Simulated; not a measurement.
# The substitutional impurity I_S in CdS (P6_3mc) at charge 0, part 2 of 2

How does the lattice of CdS (P6_3mc) respond to I_S at charge 0, and which states lie at the filling edge? The model is a cell of 72 host atoms with 1 S taken out and 1 I put in.

Plane-wave PAW DFT, r2SCAN; relaxation and single points of a defect supercell.

So far: Set-up; Relaxation, r2SCAN.

### 3. Levels and charges at this geometry

Level of this step: plane-wave PAW DFT, r2SCAN; single point of a neutral defect supercell on the structure relaxed with r2SCAN; PAW set soft_1.

The relaxed structure is kept and the sampling changed to a 2×2×2 shifted mesh. This run also reports how far each state near the gap is spread, and the spin density at the nuclei.

The sampling is now a 2×2×2 shifted mesh.

File q0_M1.point/input.yaml:

```yaml
crystal:
  checkpoint: "../q0_M1.relax.run"
  host: checkpoint
basis:
  ecutwfc: 500
  xc_grid: 2
hamiltonian:
  xc: r2scan
  pseudopotentials: { kind: paw, paw: { folder: soft_1 } }
kpoints:
  mp_grid: { grid: [2, 2, 2], shift: [0.5, 0.5, 0.5] }
magnetization:
  spin_polarized: true
  initial_magnetization: 1
  spin_locking: { lock_magnetization: hard }
scf:
  occupations: { method: fermi_dirac, width: 0.01 }
  max_iter: 60
output:
  forces: true
  eigenvalues: true
  charged_corrections:
    epsilon: [6.29, 6.29, 6.38]
    static_epsilon: [9.82, 9.82, 10.49]
    defect_position: [0.555556, 0.444444, 0.438447]
  eigenstates: { localisation: true }
  populations: true
  efg: {}
  band_densities: [{ bands: [v1, v1] }, { bands: [c1, c1] }]
  write_density: true
  write_potential: true
  volumetric_format: npy
  elf: true
checkpoint:
  read: "../q0_M1.relax.run"
  write: "../q0_M1.point.run"
  compress: false
  write_wavefunctions: false
  write_every: 100000
```

Launch:

```bash
$ dft run input.yaml --threads 32 --pin off --max-ram 56524MiB --backend cuda --events-out ev --progress --plain --runs-dir out --max-vram 78GiB
```

Numbers of over 12 decimals in the logs are rounded to 6 here.

Log:

```text
[...]
crystal.checkpoint: the structure is that of <dir>, a `relax` run, at its step 8: its result, under r2scan at a charge of 0 e; 72 atoms read, 0 with a starting moment; crystal.structure_sha256 for this input is
Cd, I: output.efg is read without spin–orbit coupling, which moves field gradients at and beside such atoms by some per cent and up to a factor of two; PAW files take it under magnetization.noncollinear and magnetization.spin_orbit
[...]
Crystal: 72 atoms, lattice volume = 1829.073 Å³
Basis set: ecut = 500 eV, 46549 PW (Γ), exchange–correlation on 192×192×200 points (8 copies of the dense FFT grid, shifted against one another)
Bands: 569, of which v1, the nominal top of the filled ones, is band 474 counted from 1 (473 counted from 0)
Symmetry: 1 space group operations
[...]
k-points: 4 of 8 (time reversal used)
[...]
Stability of the state it starts from, as read at its close in the collinear treatment: not read, because the mixer in use, unlike msr1, does not test its closes by its own steps (another_mixer); its run was given moments
Starting moments: Σ|m| = 1 μB on 72 of 72 sites; this step starts from the density that it was given
[...]
SCF 1 converged in 10 iterations: F = -336944.809586 eV  dr2 = 1.51e-8
[...]
SCF converged after 10 iterations
[...]
--- Löwdin populations: 72 sites ---
  site symbol       q [e]    m [muB]
     0     Cd     18.7118     0.0171
     1     Cd     18.7109     0.0142
     2      S      7.1112     0.0108
  [... 7 atoms left out ...]
    10      S      7.1113     0.0110
  [... 15 atoms left out ...]
    26      S      7.1116     0.0110
  [... 2 atoms left out ...]
    29     Cd     18.7432     0.0196
  [... 2 atoms left out ...]
    32     Cd     18.7400     0.0168
  [... 1 atom left out ...]
    34      I     17.5559     0.0052
  [... 2 atoms left out ...]
    37     Cd     18.7435     0.0195
  [... 4 atoms left out ...]
    42      S      7.1114     0.0110
  [... 18 atoms left out ...]
    61     Cd     18.7438     0.0199
  [... 4 atoms left out ...]
    66      S      7.1110     0.0108
  [... 5 atoms left out ...]
  spilling = 0.006951 (of n_electrons = 947.000000)
--- Band densities, each state counted as filled ---
  window                                       electrons  max residual (eV)  cut levels
  bands: [v1, v1]                    1.000000 + 1.000000             4.4e-4           0
  bands: [c1, c1]                    1.000000 + 1.000000             4.2e-4           0
```

Elapsed: 21 s, on 1 × NVIDIA GB200 with 32 threads of Arm Neoverse V2, shared host; peak memory 6 GiB.

Under r2SCAN at a 2×2×2 shifted mesh the largest force component on this structure is 0.02 eV/Å.

From eigenstates.tsv, first k-point; energies on the run's zero. The participation number counts the atoms that a state is spread over, of 72; bands count from 0.

| spin | band | energy (eV) | occupation | participation | largest share on | share |
| --- | --- | --- | --- | --- | --- | --- |
| down | 467 | 6.000 | 1.00 | 45.2 | S71 | 0.05 |
| down | 468 | 6.034 | 1.00 | 43.5 | S31 | 0.05 |
| down | 469 | 6.046 | 1.00 | 48.1 | S15 | 0.05 |
| down | 470 | 6.060 | 1.00 | 42.1 | S44 | 0.04 |
| down | 471 | 6.204 | 1.00 | 48.2 | S20 | 0.03 |
| down | 472 | 6.247 | 1.00 | 47.4 | S23 | 0.04 |
| down | 473 | 9.145 | 0.00 | 71.2 | Cd37 | 0.02 |
| down | 474 | 9.712 | 0.00 | 54.9 | Cd30 | 0.04 |
| down | 475 | 9.741 | 0.00 | 58.2 | Cd38 | 0.04 |
| down | 476 | 9.985 | 0.00 | 69.4 | Cd33 | 0.02 |
| down | 477 | 10.223 | 0.00 | 54.0 | Cd33 | 0.06 |
| up | 468 | 6.022 | 1.00 | 43.5 | S31 | 0.05 |
| up | 469 | 6.035 | 1.00 | 48.1 | S15 | 0.05 |
| up | 470 | 6.049 | 1.00 | 42.0 | S44 | 0.04 |
| up | 471 | 6.193 | 1.00 | 48.2 | S20 | 0.03 |
| up | 472 | 6.236 | 1.00 | 47.4 | S23 | 0.04 |
| up | 473 | 9.114 | 1.00 | 71.1 | Cd37 | 0.02 |
| up | 474 | 9.681 | 0.00 | 54.6 | Cd30 | 0.04 |
| up | 475 | 9.711 | 0.00 | 58.2 | Cd38 | 0.04 |
| up | 476 | 9.956 | 0.00 | 69.3 | Cd33 | 0.02 |
| up | 477 | 10.198 | 0.00 | 53.2 | Cd33 | 0.06 |
| up | 478 | 10.223 | 0.00 | 44.9 | Cd62 | 0.08 |

Löwdin populations of the atoms near the centre, and their excess over far atoms of the same element, which can also hold differences between inequivalent host sites (the log counts sites from 0):

| atom | distance from the centre (Å) | electrons | excess |
| --- | --- | --- | --- |
| I35 | 0.04 | 17.556 | - |
| Cd30 | 2.93 | 18.743 | 0.029 |
| Cd38 | 2.95 | 18.744 | 0.029 |
| Cd62 | 2.95 | 18.744 | 0.029 |
| Cd33 | 3.05 | 18.740 | 0.025 |
| S3 | 4.19 | 7.111 | -0.007 |
| S27 | 4.19 | 7.112 | -0.006 |
| S11 | 4.19 | 7.111 | -0.007 |

The atoms' spheres hold 0.48 of the 1 μB, none over 0.02 μB.

Contact couplings A = (2/3) μ0 ge μB gN μN ρs / (2S h), for each element's most abundant magnetic isotope:

| atom | isotope | distance from the centre (Å) | contact spin density (e/Å³) | A (MHz) |
| --- | --- | --- | --- | --- |
| Cd37 | 111Cd | 4.23 | 2.32 | -327.3 |
| Cd62 | 111Cd | 2.95 | 1.75 | -247.5 |
| Cd30 | 111Cd | 2.93 | 1.73 | -244.2 |
| Cd38 | 111Cd | 2.95 | 1.69 | -237.9 |
| Cd70 | 111Cd | 4.91 | 1.64 | -231.8 |
| Cd6 | 111Cd | 4.90 | 1.64 | -231.4 |
| Cd54 | 111Cd | 4.90 | 1.64 | -230.9 |
| Cd65 | 111Cd | 4.91 | 1.56 | -219.5 |
| Cd41 | 111Cd | 4.90 | 1.56 | -219.4 |
| Cd57 | 111Cd | 4.92 | 1.55 | -219.1 |

From the caveats of place-levels on the r2SCAN run of this state at a 2×2×2 shifted mesh, each cut to its opening words:

- charge 0 (1 μB): a band-filling correction moves a carrier to the host's band edge, which changes its energy by -0.667 eV
- charge 0 (1 μB): its displacements don't fall off away from the defect: farther atoms stand 0.024 Å off the host's places
- charge 0 (1 μB): its moments are held at its close (magnetization.spin_locking), by a field of 0.212 eV a Bohr magneton, and its energy and levels are of the state that this [...]
- charge 0 (1 μB): flagged: stability check not made

### 4. Summary of results

| Property | Result |
| --- | --- |
| charge | 0 |
| total moment | 1.00 μB, locked in the input |
| energy gained in the first finished relaxation of this state as set up | 2.84 eV, from the randomly displaced start |
| largest displacement from the ideal sites | 0.49 Å |
| neighbours of I35 | Cd 2.95, Cd 2.95, Cd 2.96, Cd 3.01, S 4.19, S 4.19, S 4.19, S 4.19, S 4.19, S 4.19, S 4.20, S 4.20, S 4.20, S 4.25 Å |
| move of I35 off its site | 0.03 Å |
| states at the filling edge | highest filled above lowest empty |

**Reading.** At charge 0 the cell relaxes by 2.84 eV from its start (a figure that depends in part on that start) in its first finished relaxation; after the last one (r2SCAN) atoms stand up to 0.49 Å from the ideal sites. place-levels (r2SCAN) holds charge 0 at 1 μB, and puts (+1/0) at 1.64 eV (with band filling) and (0/−1) at 1.64 eV (with band filling) above the valence top, with a gap of 1.63 eV. The energy fell by 2.845 eV from the randomly displaced start; against the sites as typed, Cd33 ends farthest off, by 0.49 Å, once the mean shift is taken out. Under r2SCAN at a 2×2×2 shifted mesh, the highest filled level lies above the lowest empty one, over k-points or spin channels, under a smearing of 0.01 eV. Under r2SCAN at a 2×2×2 shifted mesh, the place-levels run that reads this state adds a band-filling term of -0.67 eV, which it does where it finds carriers beyond a band edge of the host. Under r2SCAN the spin or a carrier reads as spread out; as far as it is, those hyperfine couplings shrink as the cell grows and aren't those of a centre alone. Limits: r2SCAN makes the gap too small and tends to spread out bound carriers; spin–orbit coupling, which can matter with heavy atoms, is left out.

[Logs are printed without paths, hosts, clocks, repeated set-up lines and the standing remarks that a program may print on its own settings, such as how far it seeks lower states.]

[Hosts, paths, dates, database ids (printed as entryN), source tags and the programs' standing remarks are cut or masked in the printed files.]

[A defect's name tells the site on which it was built; relaxed atoms can leave that site.]

[For some hosts the program warned that the k-mesh of the response run may be too coarse for force constants and the static dielectric constant; such warnings are not shown here.]
